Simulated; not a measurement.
# The complex V_N-Sr_Al in AlN (P6_3mc) at charge +3

Aim: the structure, spin and electronic states of V_N-Sr_Al in AlN (P6_3mc) with charge +3. The model is a cell of 72 host atoms with 1 site emptied and Sr put on another atom's site.

Method: plane-wave PAW DFT, r2SCAN; relaxation and single points of a defect supercell at fixed charge in a uniform background.

## (1) Set-up

The cell holds 71 atoms: 35 Al, 35 N and 1 Sr. Its edges and angles: a = 9.320 Å, b = 9.320 Å, c = 9.956 Å, α = 90.0°, β = 90.0°, γ = 120.0°. It derives from AlN (space group P6_3mc). Nearest the centre at fractional (0.667, 0.500, 0.470): Sr57 at 0.94 Å, Al33 at 2.37 Å, N63 at 2.37 Å, Al26 at 2.39 Å, N66 at 2.39 Å, N58 at 2.39 Å, Al34 at 2.39 Å, N59 at 2.92 Å. The cell carries charge +3.

Structure file:

```xyz
71
Lattice="9.3196 0.0000 0.0000 -4.6598 8.0710 0.0000 0.0000 0.0000 9.9565" Properties=species:S:1:pos:R:3 pbc="T T T"
Al    1.5533    0.8968    2.4852
Al    0.0000    1.7936    4.9743
N     1.5533    0.8968    4.3848
N     0.0000    1.7936    1.8957
Al    1.5533    0.8968    7.4634
Al    0.0000    1.7936    9.9525
N     1.5533    0.8968    9.3631
N     0.0000    1.7936    6.8739
Al    0.0000    3.5871    2.4852
Al   -1.5533    4.4839    4.9743
N     0.0000    3.5871    4.3848
N    -1.5533    4.4839    1.8957
Al    0.0000    3.5871    7.4634
Al   -1.5533    4.4839    9.9525
N     0.0000    3.5871    9.3631
N    -1.5533    4.4839    6.8739
Al   -1.5533    6.2774    2.4852
Al   -3.1065    7.1742    4.9743
N    -1.5533    6.2774    4.3848
N    -3.1065    7.1742    1.8957
Al   -1.5533    6.2774    7.4634
Al   -3.1065    7.1742    9.9525
N    -1.5533    6.2774    9.3631
N    -3.1065    7.1742    6.8739
Al    4.6598    0.8968    2.4852
Al    3.1065    1.7936    4.9743
N     4.6598    0.8968    4.3848
N     3.1065    1.7936    1.8957
Al    4.6598    0.8968    7.4634
Al    3.1065    1.7936    9.9525
N     4.6598    0.8968    9.3631
N     3.1065    1.7936    6.8739
Al    3.1065    3.5871    2.4852
Al    1.5533    4.4839    4.9743
N     1.5533    4.4839    1.8957
Al    3.1065    3.5871    7.4634
Al    1.5533    4.4839    9.9525
N     3.1065    3.5871    9.3631
N     1.5533    4.4839    6.8739
Al    1.5533    6.2774    2.4852
Al    0.0000    7.1742    4.9743
N     1.5533    6.2774    4.3848
N     0.0000    7.1742    1.8957
Al    1.5533    6.2774    7.4634
Al    0.0000    7.1742    9.9525
N     1.5533    6.2774    9.3631
N     0.0000    7.1742    6.8739
Al    7.7663    0.8968    2.4852
Al    6.2130    1.7936    4.9743
N     7.7663    0.8968    4.3848
N     6.2130    1.7936    1.8957
Al    7.7663    0.8968    7.4634
Al    6.2130    1.7936    9.9525
N     7.7663    0.8968    9.3631
N     6.2130    1.7936    6.8739
Al    6.2130    3.5871    2.4852
Sr    4.6598    4.4839    4.9743
N     6.2130    3.5871    4.3848
N     4.6598    4.4839    1.8957
Al    6.2130    3.5871    7.4634
Al    4.6598    4.4839    9.9525
N     6.2130    3.5871    9.3631
N     4.6598    4.4839    6.8739
Al    4.6598    6.2774    2.4852
Al    3.1065    7.1742    4.9743
N     4.6598    6.2774    4.3848
N     3.1065    7.1742    1.8957
Al    4.6598    6.2774    7.4634
Al    3.1065    7.1742    9.9525
N     4.6598    6.2774    9.3631
N     3.1065    7.1742    6.8739
```

The host's dielectric constants go in as inputs: (4.49, 4.49, 4.72) for the electrons alone, (8.15, 8.15, 9.65) with the ions, computed on the host (DFPT, PBEsol, on the r2SCAN cell), and a cell off the functional's own equilibrium shifts the ionic part.

The cell's shortest repeat is 9.3 Å.

The total moment is held at 1 μB.

## (2) Relaxation, r2SCAN

Each atom starts 0.05 Å or so off its site in a random direction: a symmetric start keeps its symmetry, and would miss off-centre moves and Jahn–Teller distortions. Forces are taken at one point at (¼, ¼, ¼). The cell holds 3 electrons fewer than the neutral one, with a uniform background that keeps it neutral on the whole. The electron count is odd, so at least one spin is unpaired; this run locks the moment at 1 μB.

Input file qp3_M1.relax/input.yaml:

```yaml
crystal:
  lattice:
    - [9.31956554, 9.0e-08, 0.0]
    - [-4.65978284, 8.07098046, 0.0]
    - [0.0, 0.0, 9.95647772]
  atoms:
    - { symbol: Al, position: [0.22222222, 0.11111111, 0.24960167] }
    - { symbol: Al, position: [0.11111111, 0.22222222, 0.49960167] }
    - { symbol: "N", position: [0.22222222, 0.11111111, 0.44039833] }
    - { symbol: "N", position: [0.11111111, 0.22222222, 0.19039833] }
    - { symbol: Al, position: [0.22222222, 0.11111111, 0.74960167] }
    - { symbol: Al, position: [0.11111111, 0.22222222, 0.99960167] }
    - { symbol: "N", position: [0.22222222, 0.11111111, 0.94039833] }
    - { symbol: "N", position: [0.11111111, 0.22222222, 0.69039833] }
    - { symbol: Al, position: [0.22222222, 0.44444444, 0.24960167] }
    - { symbol: Al, position: [0.11111111, 0.55555556, 0.49960167] }
    - { symbol: "N", position: [0.22222222, 0.44444444, 0.44039833] }
    - { symbol: "N", position: [0.11111111, 0.55555556, 0.19039833] }
    - { symbol: Al, position: [0.22222222, 0.44444444, 0.74960167] }
    - { symbol: Al, position: [0.11111111, 0.55555556, 0.99960167] }
    - { symbol: "N", position: [0.22222222, 0.44444444, 0.94039833] }
    - { symbol: "N", position: [0.11111111, 0.55555556, 0.69039833] }
    - { symbol: Al, position: [0.22222222, 0.77777778, 0.24960167] }
    - { symbol: Al, position: [0.11111111, 0.88888889, 0.49960167] }
    - { symbol: "N", position: [0.22222222, 0.77777778, 0.44039833] }
    - { symbol: "N", position: [0.11111111, 0.88888889, 0.19039833] }
    - { symbol: Al, position: [0.22222222, 0.77777778, 0.74960167] }
    - { symbol: Al, position: [0.11111111, 0.88888889, 0.99960167] }
    - { symbol: "N", position: [0.22222222, 0.77777778, 0.94039833] }
    - { symbol: "N", position: [0.11111111, 0.88888889, 0.69039833] }
    - { symbol: Al, position: [0.55555556, 0.11111111, 0.24960167] }
    - { symbol: Al, position: [0.44444444, 0.22222222, 0.49960167] }
    - { symbol: "N", position: [0.55555556, 0.11111111, 0.44039833] }
    - { symbol: "N", position: [0.44444444, 0.22222222, 0.19039833] }
    - { symbol: Al, position: [0.55555556, 0.11111111, 0.74960167] }
    - { symbol: Al, position: [0.44444444, 0.22222222, 0.99960167] }
    - { symbol: "N", position: [0.55555556, 0.11111111, 0.94039833] }
    - { symbol: "N", position: [0.44444444, 0.22222222, 0.69039833] }
    - { symbol: Al, position: [0.55555556, 0.44444444, 0.24960167] }
    - { symbol: Al, position: [0.44444444, 0.55555556, 0.49960167] }
    - { symbol: "N", position: [0.44444444, 0.55555556, 0.19039833] }
    - { symbol: Al, position: [0.55555556, 0.44444444, 0.74960167] }
    - { symbol: Al, position: [0.44444444, 0.55555556, 0.99960167] }
    - { symbol: "N", position: [0.55555556, 0.44444444, 0.94039833] }
    - { symbol: "N", position: [0.44444444, 0.55555556, 0.69039833] }
    - { symbol: Al, position: [0.55555556, 0.77777778, 0.24960167] }
    - { symbol: Al, position: [0.44444444, 0.88888889, 0.49960167] }
    - { symbol: "N", position: [0.55555556, 0.77777778, 0.44039833] }
    - { symbol: "N", position: [0.44444444, 0.88888889, 0.19039833] }
    - { symbol: Al, position: [0.55555556, 0.77777778, 0.74960167] }
    - { symbol: Al, position: [0.44444444, 0.88888889, 0.99960167] }
    - { symbol: "N", position: [0.55555556, 0.77777778, 0.94039833] }
    - { symbol: "N", position: [0.44444444, 0.88888889, 0.69039833] }
    - { symbol: Al, position: [0.88888889, 0.11111111, 0.24960167] }
    - { symbol: Al, position: [0.77777778, 0.22222222, 0.49960167] }
    - { symbol: "N", position: [0.88888889, 0.11111111, 0.44039833] }
    - { symbol: "N", position: [0.77777778, 0.22222222, 0.19039833] }
    - { symbol: Al, position: [0.88888889, 0.11111111, 0.74960167] }
    - { symbol: Al, position: [0.77777778, 0.22222222, 0.99960167] }
    - { symbol: "N", position: [0.88888889, 0.11111111, 0.94039833] }
    - { symbol: "N", position: [0.77777778, 0.22222222, 0.69039833] }
    - { symbol: Al, position: [0.88888889, 0.44444444, 0.24960167] }
    - { symbol: Sr, position: [0.77777778, 0.55555556, 0.49960167] }
    - { symbol: "N", position: [0.88888889, 0.44444444, 0.44039833] }
    - { symbol: "N", position: [0.77777778, 0.55555556, 0.19039833] }
    - { symbol: Al, position: [0.88888889, 0.44444444, 0.74960167] }
    - { symbol: Al, position: [0.77777778, 0.55555556, 0.99960167] }
    - { symbol: "N", position: [0.88888889, 0.44444444, 0.94039833] }
    - { symbol: "N", position: [0.77777778, 0.55555556, 0.69039833] }
    - { symbol: Al, position: [0.88888889, 0.77777778, 0.24960167] }
    - { symbol: Al, position: [0.77777778, 0.88888889, 0.49960167] }
    - { symbol: "N", position: [0.88888889, 0.77777778, 0.44039833] }
    - { symbol: "N", position: [0.77777778, 0.88888889, 0.19039833] }
    - { symbol: Al, position: [0.88888889, 0.77777778, 0.74960167] }
    - { symbol: Al, position: [0.77777778, 0.88888889, 0.99960167] }
    - { symbol: "N", position: [0.88888889, 0.77777778, 0.94039833] }
    - { symbol: "N", position: [0.77777778, 0.88888889, 0.69039833] }
  host:
    repeats: [3, 3, 2]
    atoms:
      - { symbol: Al, position: [0.66666667, 0.33333333, 0.49920333] }
      - { symbol: Al, position: [0.33333333, 0.66666667, 0.99920333] }
      - { symbol: "N", position: [0.66666667, 0.33333333, 0.88079667] }
      - { symbol: "N", position: [0.33333333, 0.66666667, 0.38079667] }
total_charge: 3
basis:
  ecutwfc: 500
  xc_grid: 2
hamiltonian:
  xc: r2scan
  pseudopotentials: { kind: paw, paw: { folder: soft_1 } }
kpoints:
  mp_grid: { grid: [1, 1, 1], shift: [0.25, 0.25, 0.25] }
magnetization:
  spin_polarized: true
  initial_magnetization: 1
  spin_locking: { lock_magnetization: hard }
scf:
  occupations: { method: fixed }
  max_iter: 60
output:
  forces: true
  charged_corrections:
    epsilon: [4.49, 4.49, 4.72]
    static_epsilon: [8.15, 8.15, 9.65]
    defect_position: [0.666667, 0.5, 0.47]
relax:
  f_tol: 0.02
  max_steps: 80
  random_displacement: { amplitude: 0.05, seed: 8858 }
checkpoint:
  write: "../qp3_M1.relax.run"
  compress: false
  write_wavefunctions: true
  write_every: 100000
```

Run with:

```
dft run input.yaml --threads 4 --pin off --max-ram 15073MiB --backend cpu --events-out ev --progress --plain --runs-dir out
```

Numbers of over 12 decimals in the logs are rounded to 6 here.

What it wrote:

```text
[... repeated set-up lines and file paths are left out, and long positions are rounded to six places ...]
Warning: This run holds its total moment fixed (magnetization.spin_locking.lock_magnetization: hard) and mixes its density by anderson or broyden (scf.mixing.algorithm, typed or taken by auto). [...]
Engine: dft, aarch64-unknown-linux-gnu
Pseudopotentials: kind: paw
Pseudopotential: Al, paw, valence charge 3, recommended cutoff 500 eV (meta_gga), soft_1/Al.paw
Pseudopotential: N, paw, valence charge 5, recommended cutoff 500 eV (meta_gga), soft_1/N.paw
Pseudopotential: Sr, paw, valence charge 10, recommended cutoff 500 eV (meta_gga), soft_1/Sr.paw
Functional definition: r2SCAN
  parameter k0 = 0.174
  parameter k1 = 0.065
  parameter a1 = 4.9479
  exchange = r2scan_x(k0 = k0, k1 = k1, a1 = a1)
  correlation = r2scan_c
Crystal: 71 atoms, lattice volume = 748.907 Å³
Basis set: ecut = 500 eV, 18913 PW (Γ), exchange–correlation on 144×144×150 points (8 copies of the dense FFT grid, shifted against one another)
Bands: 215, of which v1, the nominal top of the filled ones, is band 144 counted from 1 (143 counted from 0)
Symmetry: 1 space group operations
k-points: 1
Non-local potential: Al, projectors of the file, l = 0: 2, l = 1: 2, l = 2: 1
Non-local potential: N, projectors of the file, l = 0: 2, l = 1: 2, l = 2: 1
Non-local potential: Sr, projectors of the file, l = 0: 3, l = 1: 2, l = 2: 2
PAW form: soft (Blöchl's): semilocal exchange-correlation on the pseudo side does not see the compensation charge
PAW frozen core: Al, regenerated for the run's functional (the file was generated under x = pbe(κ = 0.804, μ = 0.219515), c = pbe(β = 0.066725))
PAW frozen core: N, regenerated for the run's functional (the file was generated under x = pbe(κ = 0.804, μ = 0.219515), c = pbe(β = 0.066725))
PAW frozen core: Sr, regenerated for the run's functional (the file was generated under x = pbe(κ = 0.804, μ = 0.219515), c = pbe(β = 0.066725))
PAW one-centre angular grid: Al, 302 points (default); XC on 160 Gauss nodes
PAW one-centre angular grid: N, 302 points (default); XC on 160 Gauss nodes
PAW one-centre angular grid: Sr, 302 points (default); XC on 160 Gauss nodes
Initial density: superposition of atomic densities (chi_scale 0.1, normalization cell, long waves kept (reshape's long-wave potential 0.40 eV rms))
Starting moments: Σ|m| = 1 μB on 71 of 71 sites
Initial wavefunctions: pseudopotential atomic-orbital guess
Functional: x = r2scan, c = r2scan; τ floored in thin density (d = 2e-4 eV/Å³)
SCF iter   1: F=—  HF=-36113.252913 eV  |F-HF|=—  |Δ(HF+E_count)|=         —  Δρ=7.23e-2 (↑7.23e-2 ↓7.15e-2)  dr2=2.08e2  dr2_τ=5.17e0  dr2_m=1.27e-1  M=1.000 μB ∫|m|=1.011 μB  β_m=1.20  ethr=3.10e-3  ⟨swp⟩=6.0  Hψ=1690  notcnv=0  defer=136
preconditioner: auto → Resta (q_TF=auto, 2.325 Å⁻¹)  ε∞=3.3  [insulator: Δε(μ)=0.186 eV  Ē_g=15.135 eV  n_scr=156 (ndim 8)  ℏωp=22.9 eV  f_vac=0.000  ε∞_Penn≈3.3]
spin=Collinear: Resta preconditioning applied to the charge; magnetization (m = ρ↑ − ρ↓) channel mixes plain (no charge-response kernel on spin).
SCF iter   2: F=—  HF=-36070.196450 eV  |F-HF|=—  |Δ(HF+E_count)|=    4.31e1  Δρ=3.65e-2 (↑3.65e-2 ↓3.62e-2)  dr2=5.87e1  dr2_τ=4.40e-1  dr2_m=4.62e-3  M=1.000 μB ∫|m|=1.204 μB  β_m=1.20  ethr=3.10e-3  ⟨swp⟩=3.5  Hψ=750  notcnv=0  defer=138  κ⁻¹=1.0e0(r=1)
SCF iter   3: F=—  HF=-36062.916564 eV  |F-HF|=—  |Δ(HF+E_count)|=    7.28e0  Δρ=2.47e-2 (↑2.00e-2 ↓2.47e-2)  dr2=1.42e1  dr2_τ=1.80e-1  dr2_m=2.26e-1  M=1.000 μB ∫|m|=1.386 μB  β_m=1.20  ethr=3.10e-3  ⟨swp⟩=3.5  Hψ=749  notcnv=0  defer=137  κ⁻¹=1.4e-1(r=2)
SCF iter   4: F=—  HF=-36062.716962 eV  |F-HF|=—  |Δ(HF+E_count)|=   2.00e-1  Δρ=1.63e-2 (↑1.50e-2 ↓1.63e-2)  dr2=5.25e0  dr2_τ=6.58e-2  dr2_m=5.35e-2  M=1.000 μB ∫|m|=1.372 μB  β_m=1.20  ethr=3.10e-3  ⟨swp⟩=2.0  Hψ=407  notcnv=0  defer=138  κ⁻¹=3.5e-2(r=3)
SCF iter   5: F=—  HF=-36062.951540 eV  |F-HF|=—  |Δ(HF+E_count)|=   2.35e-1  Δρ=1.13e-2 (↑1.04e-2 ↓1.13e-2)  dr2=2.32e0  dr2_τ=4.53e-2  dr2_m=1.92e-2  M=1.000 μB ∫|m|=1.624 μB  β_m=1.20  ethr=1.83e-3  ⟨swp⟩=2.0  Hψ=450  notcnv=0  defer=139  κ⁻¹=2.2e-2(r=4)
SCF iter   6: F=—  HF=-36063.090427 eV  |F-HF|=—  |Δ(HF+E_count)|=   1.39e-1  Δρ=6.27e-3 (↑5.82e-3 ↓6.27e-3)  dr2=6.39e-1  dr2_τ=1.00e-2  dr2_m=2.45e-2  M=1.000 μB ∫|m|=2.135 μB  β_m=1.20  ethr=8.07e-4  ⟨swp⟩=2.0  Hψ=546  notcnv=0  defer=138  κ⁻¹=3.2e-3(r=5)
SCF iter   7: F=—  HF=-36063.209167 eV  |F-HF|=—  |Δ(HF+E_count)|=   1.19e-1  Δρ=6.04e-3 (↑3.09e-3 ↓6.04e-3)  dr2=4.86e-1  dr2_τ=9.87e-3  dr2_m=4.60e-2  M=1.000 μB ∫|m|=2.631 μB  β_m=1.20  ethr=2.23e-4  ⟨swp⟩=3.0  Hψ=586  notcnv=0  defer=139  κ⁻¹=2.3e-3(r=6)
SCF iter   8: F=—  HF=-36063.277337 eV  |F-HF|=—  |Δ(HF+E_count)|=   6.82e-2  Δρ=3.57e-3 (↑2.64e-3 ↓3.57e-3)  dr2=3.82e-1  dr2_τ=3.28e-3  dr2_m=4.05e-3  M=1.000 μB ∫|m|=2.854 μB  β_m=1.20  ethr=1.70e-4  ⟨swp⟩=3.0  Hψ=590  notcnv=0  defer=139  κ⁻¹=4.7e-4(r=7)
SCF iter   9: F=—  HF=-36063.273198 eV  |F-HF|=—  |Δ(HF+E_count)|=   4.14e-3  Δρ=2.17e-3 (↑1.76e-3 ↓2.17e-3)  dr2=1.48e-1  dr2_τ=9.41e-4  dr2_m=1.05e-3  M=1.000 μB ∫|m|=2.826 μB  β_m=1.20  ethr=1.33e-4  ⟨swp⟩=2.0  Hψ=374  notcnv=0  defer=139  κ⁻¹=2.7e-4(r=8)
[...]
relax step  16: F+E_penalty+E_count = -36073.94828301 eV  Δ(F+E_penalty+E_count) = -9.164e-3 eV  max|allowed force component| = 5.016e-2 eV/Å  Δτ_max = 0.0133 Å  (11 SCF iters, accepted)
[...]
relax step  17: F+E_penalty+E_count = -36073.94913532 eV  Δ(F+E_penalty+E_count) = -8.523e-4 eV  max|allowed force component| = 1.820e-2 eV/Å  Δτ_max = 0.0091 Å  (10 SCF iters, accepted)
NSCF: frozen V_eff on 1 k-points
the band table was solved once a step of the walk had ended and its energy, with any forces and stress, was formed, with the checks that follow a solve (2466 applications of the Hamiltonian). They found nothing against the state; [...]
iter 1 solved again at ethr=3.62e-12 eV; its pass at ethr=3.10e-3 eV (dr2=1.04e-8 eV) is discarded
SCF iter   1: F=—  HF=-36073.949135 eV  |F-HF|=—  |Δ(HF+E_count)|=         —  Δρ=8.03e-7 (↑7.33e-7 ↓8.03e-7)  dr2=1.04e-8  dr2_τ=1.42e-10  dr2_m=1.04e-10  M=1.000 μB ∫|m|=1.163 μB  β_m=1.20  ethr=3.62e-12  ⟨swp⟩=1.0  Hψ=1200  notcnv=0
SCF iter   2: F=-36073.949135 eV  HF=-36073.949135 eV  |F-HF|=2.29e-9  |Δ(HF+E_count)|=   2.27e-9  Δρ=5.76e-7 (↑5.57e-7 ↓5.76e-7)  dr2=5.96e-9  dr2_τ=7.31e-11  dr2_m=7.51e-12  M=1.000 μB ∫|m|=1.163 μB  ethr=3.61e-12  ⟨swp⟩=2.5  Hψ=726  notcnv=0
SCF 18 converged in 2 iterations: F = -36073.949135 eV  dr2 = 5.96e-9
NSCF: frozen V_eff on 1 k-points
the band table was solved once a step of the walk had ended and its energy, with any forces and stress, was formed, with the checks that follow a solve (1565 applications of the Hamiltonian). They found nothing against the state; [...]
SCF converged after 2 iterations
Stability not checked: this state was not tested for a lower state beside it, because the mixer in use, unlike msr1, does not test its closes by its own steps (another_mixer; see scf.mixing.algorithm and scf.lower_state_search)
Magnetization: 1.0000 μB (144.0000 up, 143.0000 down)
Absolute magnetization: 1.1649 μB (∫|ρ↑−ρ↓|, with the PAW one-centre terms)
Spin contamination: 0.0064 ħ² per cell (⟨S²⟩ above its minimum at these occupations)
Per-site moments (μB) at R_I (Å): [(7.016220347399801e-6, 0.772364), (3.1954716678936736e-5, 0.772853), (0.000162016, 0.735227), [... 68 left out ...]
Free energy (F): -36073.949135 eV
Harris-Foulkes:  -36073.949135 eV  (|F-HF|=2.29e-9)
Internal energy: -36073.949135 eV  (E = F + TS)
E sigma→0 (E₀):  -36073.949135 eV
Fermi energy:    7.237876 (↑ 7.193146, ↓ 7.237876) eV
--- Per-component energies (eV) ---
  E_band       = 328.434933
  E_kinetic    = 5726.730902
  E_local      = -8048.663773  (includes V_loc(G=0)·N_el)
  E_nonlocal   = 1758.941168
  E_hartree    = 2915.318383
  E_xc         = -3511.740874
  E_vxc        = -4263.224275  (∫ρ·V_xc dr)
  E_paw        = -23885.143140  (= ΣΔE_a)
  E_vpaw       = -903.473720  (= ΣTr[D̂ρ^β])
  E_aug_tail   = 0.000399  (compensation charges beyond the density's cutoff)
  E_vtau       = 227.487500  (kinetic-family band-sum trace: ∫τ·v_τ [+ j·A + Jᵃ·Aᵃ] dr)
  E_ewald      = -11026.107613
  E_core_change = -3.284588  (= ΣΔE_core)
  E_smearing   = -0.000000  (= −TS)
  E_closure    = 0.000000  (closes the sum)
  E_deformation_potential = 52.449339  (in the stress; not in F)
  Σ components = -36073.949135   (vs F -36073.949135, Δ=0.00e0)
--- Forces (eV/Å), atoms counted from 1 ---
  atom   1  Al    -0.00105134    -0.00058756    -0.00157670
  atom   2  Al     0.00119369    -0.00046144    -0.00399788
  [... 23 atoms left out ...]
  atom  26  Al    -0.00121875     0.00598214    -0.01100689
  [... 6 atoms left out ...]
  atom  33  Al     0.00000994     0.00078240     0.01357273
  atom  34  Al     0.01305125    -0.00020466    -0.01801867
  [... 1 atom left out ...]
  atom  36  Al     0.00925738     0.00664059     0.01134337
  [... 20 atoms left out ...]
  atom  57  Sr    -0.01660449    -0.00867033     0.00606328
  atom  58  N     -0.00147988     0.00028379    -0.00838847
  atom  59  N      0.00844316     0.00190068    -0.00141216
  [... 3 atoms left out ...]
  atom  63  N     -0.00317234     0.00176623    -0.00596599
  atom  64  Al    -0.00377077    -0.00259519    -0.00273594
  [... 1 atom left out ...]
  atom  66  N     -0.00089823     0.00456670    -0.00677668
  [... 5 atoms left out ...]
  max |Σ_I F_I| component: 1.28e-2 eV/Å
--- Charged-cell corrections in eV (Makov–Payne, q = +3.000 e, ε = [8.150, 8.150, 9.650]) ---
  F (periodic)     = -36073.949135  (uncorrected; the corrections below are reported, never added to it)
  E_corr1          = +2.364997  (monopole, q²α_M/2ε̄L, of the cell on which ε is isotropic)
  F Makov-Payne    = -36071.584138  (F + E_corr1; no measured alignment; for a localised charge, not one spread in a band: unchecked)
  no potential alignment in this run, which stands beside a crystal: run the host's input off dft write-host-input, and read the two finished runs by dft place-levels (neither reads a slab, a wire or a sheet, whose cell leaves a vacuum)
--- Band table (eV) ---
  k-point 0 ↑: bands = ["-27.1113", "-9.1883", "-9.1316", "-9.0858", [... 207 left out ...] "17.8751", "17.9058", "17.9900", "18.0140"]
  k-point 0 ↓: bands = ["-27.0941", "-9.1423", "-9.0928", "-8.9569", [... 207 left out ...] "17.8880", "17.9165", "17.9991", "18.0222"]
--- Relaxed structure (17 steps of the walk, 15 accepted, 0 SCFs on fresh bases) ---
  F+E_penalty+E_count = -36073.94913532 eV   max|allowed force component| = 1.820e-2 eV/Å
  atoms:
    - { symbol: Al, position: [0.222788, 0.111590, 0.249536] }
    - { symbol: Al, position: [0.109601, 0.221320, 0.500588] }
    [... 23 atoms left out ...]
    - { symbol: Al, position: [0.412046, 0.162092, 0.519728] }
    [... 6 atoms left out ...]
    - { symbol: Al, position: [0.554485, 0.443565, 0.170601] }
    - { symbol: Al, position: [0.409980, 0.583554, 0.520578] }
    [... 1 atom left out ...]
    - { symbol: Al, position: [0.549138, 0.440628, 0.767775] }
    [... 20 atoms left out ...]
    - { symbol: Sr, position: [0.695649, 0.517552, 0.468220] }
    - { symbol: N, position: [0.891354, 0.435656, 0.436089] }
    - { symbol: N, position: [0.780618, 0.557061, 0.192502] }
    [... 3 atoms left out ...]
    - { symbol: N, position: [0.776646, 0.554479, 0.723047] }
    - { symbol: Al, position: [0.894429, 0.785025, 0.248253] }
    [... 1 atom left out ...]
    - { symbol: N, position: [0.893993, 0.791990, 0.435709] }
    [... 5 atoms left out ...]
```

It took 11 min on 4 threads of Arm Neoverse V2, shared host; peak memory 2.6 GiB; 43 min of CPU time.

(Part 1 of 2 ends here.)

[Logs are printed without paths, hosts, clocks, repeated set-up lines and the standing remarks that a program may print on its own settings, such as how far it seeks lower states.]

[Hosts, paths, dates, database ids (printed as entryN), source tags and the programs' standing remarks are cut or masked in the printed files.]

[A defect's name tells the site on which it was built; relaxed atoms can leave that site.]

[For some hosts the program warned that the k-mesh of the response run may be too coarse for force constants and the static dielectric constant; such warnings are not shown here.]
